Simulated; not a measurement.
# Sc2Si2O7 (C2/m): Si_Sc, q = 0

Wanted: the geometry of Si_Sc at charge 0 in Sc2Si2O7 (C2/m), and the states that it brings. We take a cell of 88 host atoms with 1 Sc taken out and 1 Si put in.

Main program and level: unnamed code; plane-wave PAW DFT, PBEsol; relaxation and single points of a defect supercell.

## Step 1: Set-up

The cell holds 88 atoms: 15 Sc, 17 Si and 56 O. Cell: a = 10.679 Å, b = 10.679 Å, c = 9.390 Å, α = 97.6°, β = 97.6°, γ = 105.3°. It derives from Sc2Si2O7 (space group C2/m). Nearest the centre at fractional (0.655, 0.345, 0.500): Si56 at 0.00 Å, O5 at 2.07 Å, O83 at 2.07 Å, O65 at 2.09 Å, O55 at 2.09 Å, O62 at 2.17 Å, O52 at 2.17 Å, Sc57 at 3.23 Å.

Coordinates:

```xyz
88
Lattice="6.4794 -8.4892 -0.0015 6.4794 8.4892 -0.0015 -2.0569 0.0000 9.1623" Properties=species:S:1:pos:R:3 pbc="T T T"
Sc    3.2397    1.6168   -0.0007
Sc    3.2397   -1.6168   -0.0007
Si    1.0461    0.0000    1.8655
Si    4.4048    0.0000    2.7142
O     4.1369   -1.3483    3.6095
O     1.3140   -1.3483    0.9702
O     1.3140    1.3483    0.9702
O     4.1369    1.3483    3.6095
O    -0.5142    0.0000    2.2906
O     3.6212    0.0000    1.2753
O     1.8298    0.0000    3.3044
Sc    2.2112    1.6168    4.5804
Sc    2.2112   -1.6168    4.5804
Si    0.0176    0.0000    6.4466
Si    3.3764    0.0000    7.2953
O     3.1085   -1.3483    8.1906
O     0.2855   -1.3483    5.5514
O     0.2855    1.3483    5.5514
O     3.1085    1.3483    8.1906
O    -1.5427    0.0000    6.8717
O     2.5927    0.0000    5.8564
O     0.8013    0.0000    7.8855
Sc    6.4794    5.8614   -0.0015
Sc    6.4794    2.6279   -0.0015
Si    4.2858    4.2446    1.8647
Si    7.6445    4.2446    2.7135
O     7.3766    2.8964    3.6087
O     4.5537    2.8964    0.9695
O     4.5537    5.5929    0.9695
O     7.3766    5.5929    3.6087
O     2.7255    4.2446    2.2898
O     6.8609    4.2446    1.2745
O     5.0695    4.2446    3.3036
Sc    5.4509    5.8614    4.5797
Sc    5.4509    2.6279    4.5797
Si    3.2573    4.2446    6.4459
Si    6.6161    4.2446    7.2946
O     6.3482    2.8964    8.1899
O     3.5252    2.8964    5.5506
O     3.5252    5.5929    5.5506
O     6.3482    5.5929    8.1899
O     1.6970    4.2446    6.8710
O     5.8324    4.2446    5.8557
O     4.0410    4.2446    7.8848
Sc    6.4794   -2.6279   -0.0015
Sc    6.4794   -5.8614   -0.0015
Si    4.2858   -4.2446    1.8647
Si    7.6445   -4.2446    2.7135
O     7.3766   -5.5929    3.6087
O     4.5537   -5.5929    0.9695
O     4.5537   -2.8964    0.9695
O     7.3766   -2.8964    3.6087
O     2.7255   -4.2446    2.2898
O     6.8609   -4.2446    1.2745
O     5.0695   -4.2446    3.3036
Si    5.4509   -2.6279    4.5797
Sc    5.4509   -5.8614    4.5797
Si    3.2573   -4.2446    6.4459
Si    6.6161   -4.2446    7.2946
O     6.3482   -5.5929    8.1899
O     3.5252   -5.5929    5.5506
O     3.5252   -2.8964    5.5506
O     6.3482   -2.8964    8.1899
O     1.6970   -4.2446    6.8710
O     5.8324   -4.2446    5.8557
O     4.0410   -4.2446    7.8848
Sc    9.7191    1.6168   -0.0022
Sc    9.7191   -1.6168   -0.0022
Si    7.5255    0.0000    1.8640
Si   10.8842    0.0000    2.7127
O    10.6164   -1.3483    3.6080
O     7.7934   -1.3483    0.9687
O     7.7934    1.3483    0.9687
O    10.6164    1.3483    3.6080
O     5.9652    0.0000    2.2891
O    10.1006    0.0000    1.2738
O     8.3092    0.0000    3.3029
Sc    8.6906    1.6168    4.5789
Sc    8.6906   -1.6168    4.5789
Si    6.4970    0.0000    6.4451
Si    9.8558    0.0000    7.2939
O     9.5879   -1.3483    8.1891
O     6.7649   -1.3483    5.5499
O     6.7649    1.3483    5.5499
O     9.5879    1.3483    8.1891
O     4.9367    0.0000    6.8702
O     9.0721    0.0000    5.8550
O     7.2807    0.0000    7.8841
```

Known beforehand: the electronic dielectric constant, principal values (3.42, 3.63, 3.74), and the static one, principal values (9.15, 10.01, 12.25), computed on the host (DFPT, PBEsol).

The cell's shortest repeat is 9.4 Å.

The total moment is held at 1 μB.

## Step 2: Geometry, PBEsol

Each atom starts 0.05 Å or so off its site in a random direction: a symmetric start keeps its symmetry, and would miss off-centre moves and Jahn–Teller distortions. Forces are taken at the zone centre alone. The electron count is odd, so at least one spin is unpaired; this run locks the moment at 1 μB.

Input file q0_M1.relax/input.yaml:

```yaml
crystal:
  lattice:
    - [3.23970323, -4.24461095, -0.00073811]
    - [3.23970323, 4.24461095, -0.00073811]
    - [-1.02847496, 0.0, 4.58114321]
  atoms:
    - { symbol: Sc, position: [0.30955155, 0.69044845, 0.0] }
    - { symbol: Sc, position: [0.69044845, 0.30955155, 0.0] }
    - { symbol: Si, position: [0.22609823, 0.22609823, 0.40727972] }
    - { symbol: Si, position: [0.77390177, 0.77390177, 0.59272028] }
    - { symbol: O, position: [0.92239683, 0.60475754, 0.78813992] }
    - { symbol: O, position: [0.39524246, 0.07760317, 0.21186008] }
    - { symbol: O, position: [0.07760317, 0.39524246, 0.21186008] }
    - { symbol: O, position: [0.60475754, 0.92239683, 0.78813992] }
    - { symbol: O, position: [0.0, 0.0, 0.5] }
    - { symbol: O, position: [0.60309076, 0.60309076, 0.27857104] }
    - { symbol: O, position: [0.39690924, 0.39690924, 0.72142896] }
  supercell: [2, 2, 2]
  defects: [{ substitution: { at: 55, symbol: Si } }]
basis:
  ecutwfc: 420
  xc_grid: 2
hamiltonian:
  xc: pbesol
kpoints:
  mp_grid: { grid: [1, 1, 1] }
magnetization:
  spin_polarized: true
  initial_magnetization: 1
  spin_locking: { lock_magnetization: hard }
scf:
  occupations: { method: fixed }
  max_iter: 100
output:
  forces: true
  charged_corrections:
    epsilon: [[3.73, 0.0, 0.05], [0.0, 3.63, 0.0], [0.05, 0.0, 3.43]]
    static_epsilon: [[12.14, 0.0, -0.56], [0.0, 10.01, 0.0], [-0.56, 0.0, 9.26]]
relax:
  f_tol: 0.02
  max_steps: 80
  random_displacement: { amplitude: 0.05, seed: 3771 }
checkpoint:
  write: "../q0_M1.relax.run"
  compress: false
  write_wavefunctions: true
  write_every: 100000
```

Command:

```bash
$ dft run input.yaml --threads 4 --pin off --max-ram 6594MiB --backend cpu --events-out ev --progress --plain --runs-dir out
```

Numbers of over 12 decimals in the logs are rounded to 6 here.

The program printed:

```text
[... repeated set-up lines and file paths are left out, and long positions are rounded to six places ...]
Engine: dft, aarch64-unknown-linux-gnu
Pseudopotentials: kind: paw
Pseudopotential: Sc, paw, valence charge 11, recommended cutoff 420 eV (normal), Sc.paw
Pseudopotential: Si, paw, valence charge 4, recommended cutoff 420 eV (normal), Si.paw
Pseudopotential: O, paw, valence charge 6, recommended cutoff 420 eV (normal), O.paw
Functional definition: PBEsol
  exchange = pbesol_x
  correlation = pbesol_c
Crystal: 88 atoms, lattice volume = 1007.894 Å³
Basis set: ecut = 420 eV, 19713 PW (Γ), exchange–correlation on 144×144×128 points (8 copies of the dense FFT grid, shifted against one another)
Bands: 373, of which v1, the nominal top of the filled ones, is band 285 counted from 1 (284 counted from 0)
Symmetry: 1 space group operations
k-points: 1
Non-local potential: Sc, projectors of the file, l = 0: 3, l = 1: 2, l = 2: 3, l = 3: 1
Non-local potential: Si, projectors of the file, l = 0: 2, l = 1: 2, l = 2: 2
Non-local potential: O, projectors of the file, l = 0: 2, l = 1: 2, l = 2: 1
PAW form: soft (Blöchl's): semilocal exchange-correlation on the pseudo side does not see the compensation charge
PAW frozen core: Sc, regenerated for the run's functional, and the local potential with it (the file was generated under x = pbe(κ = 0.804, μ = 0.219515), c = pbe(β = 0.066725))
PAW frozen core: Si, regenerated for the run's functional, and the local potential with it (the file was generated under x = pbe(κ = 0.804, μ = 0.219515), c = pbe(β = 0.066725))
PAW frozen core: O, regenerated for the run's functional, and the local potential with it (the file was generated under x = pbe(κ = 0.804, μ = 0.219515), c = pbe(β = 0.066725))
PAW one-centre angular grid: Sc, 590 points (default); XC on 64 Gauss nodes
PAW one-centre angular grid: Si, 110 points (default); XC on 64 Gauss nodes
PAW one-centre angular grid: O, 110 points (default); XC on 64 Gauss nodes
Initial density: superposition of atomic densities (chi_scale 0.1, normalization cell, long waves kept (reshape's long-wave potential 0.32 eV rms))
Starting moments: Σ|m| = 1 μB on 88 of 88 sites
Initial wavefunctions: pseudopotential atomic-orbital guess
Functional: x = pbesol(κ = 0.804, μ = 0.123457), c = pbesol(β = 0.046)
SCF iter   1: F=—  HF=-73810.725749 eV  |F-HF|=—  |Δ(HF+E_count)|=         —  Δρ=4.35e-2 (↑4.35e-2 ↓4.30e-2)  dr2=1.23e2  dr2_m=9.31e-2  M=1.000 μB ∫|m|=1.032 μB  β_m=0.30  ethr=3.10e-3  ⟨swp⟩=4.0  Hψ=2260  notcnv=0  defer=160
preconditioner: auto → Resta (q_TF=auto, 2.480 Å⁻¹)  ε∞=5.6  [insulator: Δε(μ)=0.275 eV  Ē_g=11.536 eV  n_scr=258 (ndim 8)  ℏωp=24.8 eV  f_vac=0.000  ε∞_Penn≈5.6]
spin=Collinear: Resta preconditioning applied to the charge; magnetization (m = ρ↑ − ρ↓) channel mixes plain (no charge-response kernel on spin).
SCF iter   2: F=—  HF=-73789.235493 eV  |F-HF|=—  |Δ(HF+E_count)|=    2.15e1  Δρ=2.79e-2 (↑2.79e-2 ↓2.75e-2)  dr2=5.43e1  dr2_m=3.43e-2  M=1.000 μB ∫|m|=1.027 μB  β_m=0.55  ethr=3.10e-3  ⟨swp⟩=2.5  Hψ=1115  notcnv=0  defer=173
SCF iter   3: F=—  HF=-73776.563393 eV  |F-HF|=—  |Δ(HF+E_count)|=    1.27e1  Δρ=1.11e-2 (↑1.11e-2 ↓8.29e-3)  dr2=3.70e0  dr2_m=1.70e-1  M=1.000 μB ∫|m|=1.215 μB  β_m=0.59  ethr=3.10e-3  ⟨swp⟩=3.5  Hψ=1621  notcnv=0  defer=171
SCF iter   4: F=—  HF=-73776.183403 eV  |F-HF|=—  |Δ(HF+E_count)|=   3.80e-1  Δρ=5.10e-3 (↑5.10e-3 ↓4.18e-3)  dr2=9.30e-1  dr2_m=3.55e-2  M=1.000 μB ∫|m|=1.087 μB  β_m=0.79  ethr=6.51e-4  ⟨swp⟩=3.0  Hψ=1315  notcnv=0  defer=173
SCF iter   5: F=—  HF=-73776.187185 eV  |F-HF|=—  |Δ(HF+E_count)|=   3.78e-3  Δρ=2.05e-3 (↑2.04e-3 ↓2.05e-3)  dr2=1.66e-1  dr2_m=5.63e-4  M=1.000 μB ∫|m|=1.053 μB  β_m=0.75  ethr=1.63e-4  ⟨swp⟩=4.5  Hψ=939  notcnv=0  defer=173
SCF iter   6: F=—  HF=-73776.174220 eV  |F-HF|=—  |Δ(HF+E_count)|=   1.30e-2  Δρ=8.39e-4 (↑8.39e-4 ↓8.08e-4)  dr2=2.94e-2  dr2_m=3.77e-4  M=1.000 μB ∫|m|=1.053 μB  β_m=0.79  ethr=2.92e-5  ⟨swp⟩=2.5  Hψ=1215  notcnv=0  defer=173
SCF iter   7: F=—  HF=-73776.180569 eV  |F-HF|=—  |Δ(HF+E_count)|=   6.35e-3  Δρ=2.86e-4 (↑2.86e-4 ↓2.72e-4)  dr2=3.86e-3  dr2_m=2.95e-5  M=1.000 μB ∫|m|=1.051 μB  β_m=0.84  ethr=5.17e-6  ⟨swp⟩=3.0  Hψ=1027  notcnv=0  defer=173
SCF iter   8: F=—  HF=-73776.184237 eV  |F-HF|=—  |Δ(HF+E_count)|=   3.67e-3  Δρ=1.32e-4 (↑1.32e-4 ↓1.27e-4)  dr2=5.96e-4  dr2_m=4.04e-6  M=1.000 μB ∫|m|=1.050 μB  β_m=0.76  ethr=6.79e-7  ⟨swp⟩=2.0  Hψ=1281  notcnv=0  defer=173
SCF iter   9: F=—  HF=-73776.184315 eV  |F-HF|=—  |Δ(HF+E_count)|=   7.77e-5  Δρ=3.55e-5 (↑3.26e-5 ↓3.55e-5)  dr2=4.03e-5  dr2_m=8.54e-7  M=1.000 μB ∫|m|=1.050 μB  β_m=0.85  ethr=1.05e-7  ⟨swp⟩=2.0  Hψ=1149  notcnv=0  defer=173
SCF iter  10: F=—  HF=-73776.184348 eV  |F-HF|=—  |Δ(HF+E_count)|=   3.33e-5  Δρ=2.36e-5 (↑2.34e-5 ↓2.36e-5)  dr2=1.63e-5  dr2_m=7.97e-8  M=1.000 μB ∫|m|=1.049 μB  β_m=0.74  ethr=1.76e-9  ⟨swp⟩=4.0  Hψ=2156  notcnv=0
SCF iter  11: F=-73776.184348 eV  HF=-73776.184348 eV  |F-HF|=2.35e-7  |Δ(HF+E_count)|=   4.91e-7  Δρ=4.04e-6 (↑4.02e-6 ↓4.04e-6)  dr2=6.93e-7  dr2_m=8.22e-9  M=1.000 μB ∫|m|=1.049 μB  ethr=1.76e-9  ⟨swp⟩=3.5  Hψ=1773  notcnv=0
SCF 1 converged in 11 iterations: F = -73776.184348 eV  dr2 = 6.93e-7
  greatest PAW one-centre occupation: 0.998 electrons in one spin orbital (limit 2), on the Sc atom at site 67 (counted from 0), in its partial waves of l = 0
relax step   1: F+E_penalty+E_count = -73776.18434793 eV  Δ(F+E_penalty+E_count) = +0.000e0 eV  max|allowed force component| = 3.732e0 eV/Å  Δτ_max = 0.0000 Å  (11 SCF iters, dr2 threshold 1.00e-5 eV, accepted)
[... the SCF cycles and remarks between the steps are left out from here to the last step ...]
relax step   2: F+E_penalty+E_count = -73777.97876670 eV  Δ(F+E_penalty+E_count) = -1.794e0 eV  max|allowed force component| = 2.447e0 eV/Å  Δτ_max = 0.0869 Å  (6 SCF iters, dr2 threshold 1.00e-4 eV, accepted)
relax step   3: F+E_penalty+E_count = -73778.93451343 eV  Δ(F+E_penalty+E_count) = -9.557e-1 eV  max|allowed force component| = 4.297e-1 eV/Å  Δτ_max = 0.1686 Å  (7 SCF iters, dr2 threshold 1.00e-4 eV, accepted)
relax step   4: F+E_penalty+E_count = -73778.98690393 eV  Δ(F+E_penalty+E_count) = -5.239e-2 eV  max|allowed force component| = 5.127e-1 eV/Å  Δτ_max = 0.2000 Å  (8 SCF iters, dr2 threshold 1.15e-5 eV, accepted)
relax step   5: F+E_penalty+E_count = -73779.02035879 eV  Δ(F+E_penalty+E_count) = -3.345e-2 eV  max|allowed force component| = 7.385e-1 eV/Å  Δτ_max = 0.2000 Å  (8 SCF iters, dr2 threshold 1.64e-5 eV, accepted)
relax step   6: F+E_penalty+E_count = -73779.08842295 eV  Δ(F+E_penalty+E_count) = -6.806e-2 eV  max|allowed force component| = 2.912e-1 eV/Å  Δτ_max = 0.1486 Å  (6 SCF iters, dr2 threshold 1.00e-4 eV, accepted)
relax step   7: F+E_penalty+E_count = -73779.16280163 eV  Δ(F+E_penalty+E_count) = -7.438e-2 eV  max|allowed force component| = 1.559e-1 eV/Å  Δτ_max = 0.2000 Å  (8 SCF iters, dr2 threshold 1.32e-5 eV, accepted)
relax step   8: F+E_penalty+E_count = -73779.19459490 eV  Δ(F+E_penalty+E_count) = -3.179e-2 eV  max|allowed force component| = 1.563e-1 eV/Å  Δτ_max = 0.1420 Å  (7 SCF iters, dr2 threshold 3.78e-6 eV, accepted)
relax step   9: F+E_penalty+E_count = -73779.20224028 eV  Δ(F+E_penalty+E_count) = -7.645e-3 eV  max|allowed force component| = 2.912e-2 eV/Å  Δτ_max = 0.0461 Å  (6 SCF iters, dr2 threshold 7.01e-6 eV, accepted)
SCF iter   1: F=—  HF=-73779.201632 eV  |F-HF|=—  |Δ(HF+E_count)|=         —  Δρ=2.91e-4 (↑2.87e-4 ↓2.91e-4)  dr2=2.10e-3  dr2_m=8.83e-6  M=1.000 μB ∫|m|=1.046 μB  β_m=0.30  ethr=3.40e-6  ⟨swp⟩=5.0  Hψ=1727  notcnv=0  defer=173
SCF iter   2: F=—  HF=-73779.201371 eV  |F-HF|=—  |Δ(HF+E_count)|=   2.61e-4  Δρ=2.09e-4 (↑2.07e-4 ↓2.09e-4)  dr2=1.09e-3  dr2_m=5.01e-6  M=1.000 μB ∫|m|=1.046 μB  β_m=0.65  ethr=3.68e-7  ⟨swp⟩=1.0  Hψ=762  notcnv=0  defer=167
SCF iter   3: F=—  HF=-73779.201131 eV  |F-HF|=—  |Δ(HF+E_count)|=   2.41e-4  Δρ=4.69e-5 (↑4.69e-5 ↓4.64e-5)  dr2=7.42e-5  dr2_m=7.91e-8  M=1.000 μB ∫|m|=1.046 μB  β_m=0.60  ethr=1.91e-7  ⟨swp⟩=2.0  Hψ=1024  notcnv=0  defer=159
SCF iter   4: F=—  HF=-73779.203012 eV  |F-HF|=—  |Δ(HF+E_count)|=   1.88e-3  Δρ=1.23e-5 (↑1.22e-5 ↓1.23e-5)  dr2=4.80e-6  dr2_m=1.84e-8  M=1.000 μB ∫|m|=1.046 μB  β_m=0.72  ethr=1.30e-8  ⟨swp⟩=2.0  Hψ=1025  notcnv=0  defer=159
SCF iter   5: F=—  HF=-73779.203014 eV  |F-HF|=—  |Δ(HF+E_count)|=   1.67e-6  Δρ=4.73e-6 (↑4.72e-6 ↓4.73e-6)  dr2=7.46e-7  dr2_m=1.73e-9  M=1.000 μB ∫|m|=1.046 μB  β_m=0.78  ethr=8.44e-10  ⟨swp⟩=2.0  Hψ=927  notcnv=0  defer=159
SCF iter   6: F=—  HF=-73779.203014 eV  |F-HF|=—  |Δ(HF+E_count)|=   3.09e-7  Δρ=2.00e-6 (↑2.00e-6 ↓1.99e-6)  dr2=1.37e-7  dr2_m=2.34e-10  M=1.000 μB ∫|m|=1.046 μB  β_m=0.74  ethr=1.31e-10  ⟨swp⟩=2.0  Hψ=1042  notcnv=0  defer=159
SCF iter   7: F=-73779.203014 eV  HF=-73779.203014 eV  |F-HF|=7.01e-9  |Δ(HF+E_count)|=   1.80e-8  Δρ=5.95e-7 (↑5.95e-7 ↓5.84e-7)  dr2=1.44e-8  dr2_m=7.33e-11  M=1.000 μB ∫|m|=1.046 μB  ethr=1.76e-11  ⟨swp⟩=4.0  Hψ=1772  notcnv=0
SCF 10 converged in 7 iterations: F = -73779.203014 eV  dr2 = 1.44e-8
relax step  10: F+E_penalty+E_count = -73779.20301386 eV  Δ(F+E_penalty+E_count) = -7.736e-4 eV  max|allowed force component| = 1.319e-2 eV/Å  Δτ_max = 0.0168 Å  (7 SCF iters, accepted)
NSCF: frozen V_eff on 1 k-points
the band table was solved once a step of the walk had ended and its energy, with any forces and stress, was formed, with the checks that follow a solve (3169 applications of the Hamiltonian). They found nothing against the state; [...]
SCF converged after 7 iterations
Stability checked in part: among states of this total moment the steps that led to this state did not find it unstable. No probe was made; neither looks for a lower state of another moment (fixed_total_moment; see scf.lower_state_search)
Magnetization: 1.0000 μB (285.0000 up, 284.0000 down)
Absolute magnetization: 1.0477 μB (∫|ρ↑−ρ↓|, with the PAW one-centre terms)
Spin contamination: 0.0022 ħ² per cell (⟨S²⟩ above its minimum at these occupations)
Per-site moments (μB) at R_I (Å): [(0.00206118, 0.857368), (9.253973765055952e-5, 0.854847), (7.616376108175621e-5, 0.665022), [... 85 left out ...]
Free energy (F): -73779.203014 eV
Harris-Foulkes:  -73779.203014 eV  (|F-HF|=7.01e-9)
Internal energy: -73779.203014 eV  (E = F + TS)
E sigma→0 (E₀):  -73779.203014 eV
Fermi energy:    8.996618 (↑ 8.996618, ↓ 6.124738) eV
--- Per-component energies (eV) ---
  E_band       = -3148.547139
  E_kinetic    = 14620.050222
  E_local      = -35583.816276  (includes V_loc(G=0)·N_el)
  E_nonlocal   = 4300.727554
  E_hartree    = 12669.105323
  E_xc         = -6622.592557
  E_vxc        = -8044.191284  (∫ρ·V_xc dr)
  E_paw        = -31002.643246  (= ΣΔE_a)
  E_vpaw       = -3779.670384  (= ΣTr[D̂ρ^β])
  E_aug_tail   = 0.141250  (compensation charges beyond the density's cutoff)
  E_ewald      = -32164.623312
  E_core_change = 4.448030  (= ΣΔE_core)
  E_smearing   = -0.000000  (= −TS)
  E_closure    = -0.000000  (closes the sum)
  Σ components = -73779.203014   (vs F -73779.203014, Δ=0.00e0)
--- Forces (eV/Å), atoms counted from 1 ---
  atom   1  Sc     0.00553754    -0.00400834    -0.00064420
  atom   2  Sc     0.00229431     0.00256457    -0.00015328
  [... 2 atoms left out ...]
  atom   5  O     -0.00180665     0.00093875     0.00016300
  [... 42 atoms left out ...]
  atom  48  Si    -0.00664252    -0.01167063    -0.00379766
  [... 3 atoms left out ...]
  atom  52  O      0.01089134     0.01051199     0.01068719
  [... 2 atoms left out ...]
  atom  55  O     -0.00006753    -0.00183448    -0.00625952
  atom  56  Si     0.01033598    -0.00306289     0.00362077
  atom  57  Sc     0.00032481     0.00244645    -0.00027193
  atom  58  Si    -0.00871158    -0.00254553     0.00398320
  [... 3 atoms left out ...]
  atom  62  O     -0.00586464     0.00248534     0.00146516
  [... 2 atoms left out ...]
  atom  65  O      0.00321587    -0.00111647     0.00344626
  [... 17 atoms left out ...]
  atom  83  O      0.00426422     0.00106972     0.00138413
  [... 5 atoms left out ...]
  max |Σ_I F_I| component: 4.99e-6 eV/Å
--- Band table (eV) ---
  k-point 0 ↑: bands = ["-41.3069", "-41.2409", "-41.2396", "-41.2171", [... 365 left out ...] "14.8249", "14.9431", "15.0344", "15.1262"]
  k-point 0 ↓: bands = ["-41.3005", "-41.2382", "-41.2233", "-41.2136", [... 365 left out ...] "14.8757", "15.0028", "15.0769", "15.2139"]
--- Relaxed structure (10 steps of the walk, 10 accepted, 0 SCFs on fresh bases) ---
  F+E_penalty+E_count = -73779.20301386 eV   max|allowed force component| = 1.319e-2 eV/Å
  atoms:
    - { symbol: Sc, position: [0.155054, 0.348417, 0.002350] }
    - { symbol: Sc, position: [0.343062, 0.154386, -0.001660] }
    [... 2 atoms left out ...]
    - { symbol: O, position: [0.466599, 0.290698, 0.393720] }
    [... 42 atoms left out ...]
    - { symbol: Si, position: [0.898245, 0.389937, 0.291136] }
    [... 3 atoms left out ...]
    - { symbol: O, position: [0.833391, 0.484647, 0.382831] }
    [... 2 atoms left out ...]
    - { symbol: O, position: [0.684547, 0.204488, 0.371654] }
    - { symbol: Si, position: [0.633315, 0.306592, 0.499293] }
    - { symbol: Sc, position: [0.847504, 0.155623, 0.500918] }
    - { symbol: Si, position: [0.614760, 0.112256, 0.704767] }
    [... 3 atoms left out ...]
    - { symbol: O, position: [0.542695, 0.196377, 0.596436] }
    [... 2 atoms left out ...]
    - { symbol: O, position: [0.789126, 0.299463, 0.632483] }
    [... 17 atoms left out ...]
    - { symbol: O, position: [0.709948, 0.548750, 0.615846] }
    [... 5 atoms left out ...]
```

Elapsed: 2.4 min, on 4 threads of Arm Neoverse V2, shared host; peak memory 2.4 GiB; 9.5 min of CPU time.

The steps of the relaxation:

```
step  energy less that of the first step (eV)  largest force component (eV/Å)
   1                                   0.0000                          3.7315
   2                                  -1.7944                          2.4474
   3                                  -2.7502                          0.4297
   4                                  -2.8026                          0.5127
   5                                  -2.8360                          0.7385
   6                                  -2.9041                          0.2912
   7                                  -2.9785                          0.1559
   8                                  -3.0102                          0.1563
   9                                  -3.0179                          0.0291
  10                                  -3.0187                          0.0132
```

The atoms that moved most (Å, from the sites as typed, ahead of the random displacement, the mean shift of all atoms taken out):

| atom | dx | dy | dz | length |
| --- | --- | --- | --- | --- |
| O31 | 0.015 | -0.442 | -0.210 | 0.489 |
| Si56 | -0.386 | -0.141 | -0.006 | 0.411 |
| O52 | 0.378 | -0.059 | -0.103 | 0.396 |
| O55 | -0.072 | 0.174 | 0.100 | 0.214 |
| O64 | 0.004 | 0.166 | -0.064 | 0.178 |
| O28 | 0.148 | -0.081 | -0.014 | 0.169 |
| O83 | 0.125 | -0.015 | 0.091 | 0.156 |
| O5 | -0.038 | -0.140 | -0.003 | 0.145 |

The largest force component ends at 0.0132 eV/Å, within the tolerance of 0.02 eV/Å. The energy fell by 3.02 eV, counted from the randomly displaced start.

Neighbours of Si56 at the end:

```
atom  distance (Å)
 O55         1.751
 O62         1.753
  O5         1.873
 O65         1.969
 O83         2.539
 O52         2.900
Si58         3.003
Sc57         3.126
Si47         3.136
Sc13         3.184
```

[end of part 1 of 3]

[Logs are printed without paths, hosts, clocks, repeated set-up lines and the standing remarks that a program may print on its own settings, such as how far it seeks lower states.]

[Hosts, paths, dates, database ids (printed as entryN), source tags and the programs' standing remarks are cut or masked in the printed files.]

[A defect's name tells the site on which it was built; relaxed atoms can leave that site.]

[For some hosts the program warned that the k-mesh of the response run may be too coarse for force constants and the static dielectric constant; such warnings are not shown here.]
